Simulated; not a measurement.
# MnSb: parallel and opposed starts, part 2 of 2

Wanted: the moments of MnSb and the energy of each order that was tried.

Plane-wave spin-polarised DFT; first run at PBEsol; each input names its own settings.

So far, largest site moment (μB): step 2 (run 1 (ferro ++)) 3.39; step 3 (order 2, typed as antiferro +−) 3.32; step 4 (start 3: antiferro q=(0,1/2,0) +−+−) 3.23; step 5 (run 4 (antiferro q=(0,1/2,0) +−−+)) 3.36.

The database entry behind the starting cell differs from later determinations by our own check (a about 0.5 % long), so it need not match the best structure at ambient conditions.

## 6. Order 5, typed as antiferro q=(0,1/2,1/2) +−+−

Level of this step: PBEsol; plane-wave spin-polarised DFT, collinear, default PAW files, self-consistent single point.

The cell is doubled to 8 atoms to hold this order.

This run holds the same structure in another cell (c 5.780 → 7.116 Å, α 90.0 → 54.3°, β 90.0 → 107.0°).

input.yaml

```yaml
crystal:
  lattice:
    - [4.15, 0.0, 0.0]
    - [-4.15, 7.1880108514, 0.0]
    - [-2.075, 3.5940054257, 5.78]
  atoms:
    - { symbol: Mn, position: [0.0, 0.0, 0.0], spin: 3.5 }
    - { symbol: Mn, position: [0.0, 0.5, 0.0], spin: -3.5 }
    - { symbol: Mn, position: [0.0, 0.75, 0.5], spin: 3.5 }
    - { symbol: Mn, position: [0.0, 0.25, 0.5], spin: -3.5 }
    - { symbol: Sb, position: [0.3333333333, 0.2083333333, 0.25] }
    - { symbol: Sb, position: [0.3333333333, 0.7083333333, 0.25] }
    - { symbol: Sb, position: [0.6666666667, 0.7916666666, 0.75] }
    - { symbol: Sb, position: [0.6666666667, 0.2916666666, 0.75] }
magnetization:
  spin_polarized: true
kpoints:
  mp_grid: { grid: [14, 7, 14] }
hamiltonian:
  xc: pbesol
scf:
  occupations: { method: fermi_dirac, width: 0.15 }
  lower_state_search: "off"
checkpoint:
  write: ground.run
  compress: false
  write_wavefunctions: false
  write_every: 100000
```

Command:

```sh
> dft run input.yaml --threads 4 --pin off --max-ram 8192MiB --backend cpu --events-out ev --progress --plain --runs-dir out
```

Numbers of over 12 decimals in the logs are rounded to 6 here.

Log:

```text
[...]
Crystal: 8 atoms, lattice volume = 172.419 Å³
Basis set: ecut = 420 eV, 3353 PW (Γ)
Bands: 82, of which v1, the nominal top of the filled ones, is band 60 counted from 1 (59 counted from 0)
Symmetry: 4 space group operations
[...]
k-points: 228 of 1372 (time reversal used)
[...]
Starting moments: Σ|m| = 14 μB on 4 of 8 sites
[...]
Per-site moments (μB) at R_I (Å): [(3.280550, 1.154179), (-3.280550, 1.154179), (3.280550, 1.154179), (-3.280550, 1.154179), (0.033128, 1.154179), (-0.033128, 1.154179), (-1.6011973645058344e-16, 1.154179), (4.0679774817099033e-16, 1.154179)]
Free energy (F): -41106.454211 eV
[...]
Internal energy: -41105.960947 eV  (E = F + TS)
E sigma→0 (E₀):  -41106.207579 eV
Entropy (-TS):   -0.493265 eV (-61.658 meV/atom)
Fermi energy:    11.810156 eV
[...]
[key lines of the parts left out:]
SCF converged after 11 iterations
Magnetization: 0.0000 μB (60.0000 up, 60.0000 down)
```

The job ended after 90 s (4 threads of Intel Xeon at 2.70GHz, shared host; peak memory 3.2 GiB; 5.7 min of CPU time).

The run ends antiferromagnetic, with moments up to 3.28 μB, 49.1 meV an atom above the first run in free energy.

## 7. Run 6 (antiferro q=(0,0,1/2) +−+−)

The cell is doubled to 8 atoms to hold this order.

This run holds the same structure in another cell (b 8.300 → 4.150 Å, c 7.116 → 11.560 Å, α 54.3 → 90.0°, β 107.0 → 90.0°).

input.yaml, the sections that differ from step 6:

```yaml
crystal:
  lattice:
    - [4.15, 0.0, 0.0]
    - [-2.075, 3.5940054257, 0.0]
    - [0.0, 0.0, 11.56]
  atoms:
    - { symbol: Mn, position: [0.0, 0.0, 0.0], spin: 3.5 }
    - { symbol: Mn, position: [0.0, 0.0, 0.5], spin: -3.5 }
    - { symbol: Mn, position: [0.0, 0.0, 0.25], spin: 3.5 }
    - { symbol: Mn, position: [0.0, 0.0, 0.75], spin: -3.5 }
    - { symbol: Sb, position: [0.3333333333, 0.6666666667, 0.125] }
    - { symbol: Sb, position: [0.3333333333, 0.6666666667, 0.625] }
    - { symbol: Sb, position: [0.6666666667, 0.3333333333, 0.375] }
    - { symbol: Sb, position: [0.6666666667, 0.3333333333, 0.875] }
kpoints:
  mp_grid: { grid: [12, 12, 4] }
# magnetization, hamiltonian, scf, checkpoint: as in step 6
```

Log:

```text
[...]
Crystal: 8 atoms, lattice volume = 172.419 Å³
Basis set: ecut = 420 eV, 3345 PW (Γ)
Bands: 82, of which v1, the nominal top of the filled ones, is band 60 counted from 1 (59 counted from 0)
Symmetry: 12 space group operations
[...]
k-points: 57 of 576 (time reversal used)
[...]
Starting moments: Σ|m| = 14 μB on 4 of 8 sites
[...]
Per-site moments (μB) at R_I (Å): [(3.324658, 1.154179), (-3.324658, 1.154179), (3.324658, 1.154179), (-3.324658, 1.154179), (-0.115427, 1.154179), (0.115427, 1.154179), (-1.759996005992122e-16, 1.154179), (2.0761619413196024e-16, 1.154179)]
Free energy (F): -41106.695477 eV
[...]
Internal energy: -41106.262647 eV  (E = F + TS)
E sigma→0 (E₀):  -41106.479062 eV
Entropy (-TS):   -0.432829 eV (-54.104 meV/atom)
Fermi energy:    11.895132 eV
[...]
[key lines of the parts left out:]
SCF converged after 11 iterations
Magnetization: 0.0000 μB (60.0000 up, 60.0000 down)
```

Elapsed: 28 s, on 4 threads; peak memory 1.2 GiB; 1.7 min of CPU time.

The run ends antiferromagnetic, with moments up to 3.32 μB, 18.9 meV an atom above the first run in free energy.

## 8. The states side by side

Lowest of the starts tried; no proof of the ground state. Ranking, by row:

```csv
typed order,final state,order kept,energy over the lowest (meV an atom),energy (meV a magnetic atom),largest moment (μB),net moment (μB a cell),atoms
ferro ++,ferromagnetic,yes,0,0,3.387,6.631,4
"antiferro q=(0,0,1/2) +-+-",antiferromagnetic,yes,18.93,37.86,3.325,0,8
"antiferro q=(0,1/2,0) +-+-",antiferromagnetic,yes,40.12,80.25,3.227,0,8
antiferro +-,antiferromagnetic,yes,44.89,89.77,3.319,0,4
"antiferro q=(0,1/2,0) +--+",antiferromagnetic,yes,46.12,92.23,3.356,0,8
"antiferro q=(0,1/2,1/2) +-+-",antiferromagnetic,yes,49.09,98.18,3.281,0,8
```

## 9. Check by the couplings

Couplings from a run on the lowest state (constrained moments), the nearest shells, then any above a tenth of the largest J:

```csv
pair,distance (Å),mean J (meV),range within the shell (meV)
Mn–Mn,2.89,11.4,0
Mn–Mn,4.15,5.35,0
Mn–Mn,5.06,0.170,0
Mn–Mn,5.78,-3.29,0
Mn–Mn,7.12,0.201,0
Mn–Mn,7.19,-0.630,0
Mn–Mn,7.75,1.52,0
Mn–Mn,8.30,0.241,0
```

With E = −Σ J e·e over ordered pairs, summed pair by pair out to 11.35 Å, the orders cost (meV a magnetic atom):

```
                 typed order  self-consistent  from the couplings
                    ferro ++              0.0                 0.0
  antiferro q=(0,0,1/2) +-+-             37.9                53.3
  antiferro q=(0,1/2,0) +-+-             80.2                78.3
                antiferro +-             89.8                72.0
  antiferro q=(0,1/2,0) +--+             92.2               102.2
antiferro q=(0,1/2,1/2) +-+-             98.2                74.6
```

## 10. Summary of results

```
lowest state found                : ferromagnetic (typed ferro ++)
largest site moment in that state : 3.39 μB
net moment a cell in that state   : 6.63 μB
next state                        : antiferromagnetic, 37.9 meV a magnetic atom higher
```

What this shows: Of the runs that finished, the ferromagnetic state from the start «ferro ++» lies lowest, with moments up to 3.39 μB, 38 meV a magnetic atom below the next, an antiferromagnetic state. The moments on Mn change by no more than 5 % between the orders, so they keep their size. The couplings rank the orders otherwise than the self-consistent runs; why was not tested. These are free energies at a smearing of 0.15 eV; extrapolated to zero width the step to the next state is 45.0 meV a magnetic atom.

To bear in mind: The k meshes of the cells are not all equivalent, which blurs small differences. Only free energies at a smearing of 0.15 eV are compared; with states at the Fermi level the differences shift at zero width. Only 6 distinct end states were reached, which is no proof of the ground state: further patterns and wavevectors are not in the ranking. The cell is a database entry; whether it is the phase that this substance takes at low temperature was not checked, so the results belong to this structure alone. The program's own search for lower states was off in the run that this rests on.

[Logs and program files are shortened in this print: banners, set-up blocks, solver, clock and traceback lines can be left out without a mark of their own.]

[Logs are printed without paths, hosts, clocks, repeated set-up lines and the standing remarks that a program may print on its own settings, such as how far it seeks lower states.]

[Hosts, paths, dates, database ids (printed as entryN), source tags and the programs' standing remarks are cut or masked in the printed files.]

[Where a cell is said to come from a database of computed structures, the database is the Materials Project.]
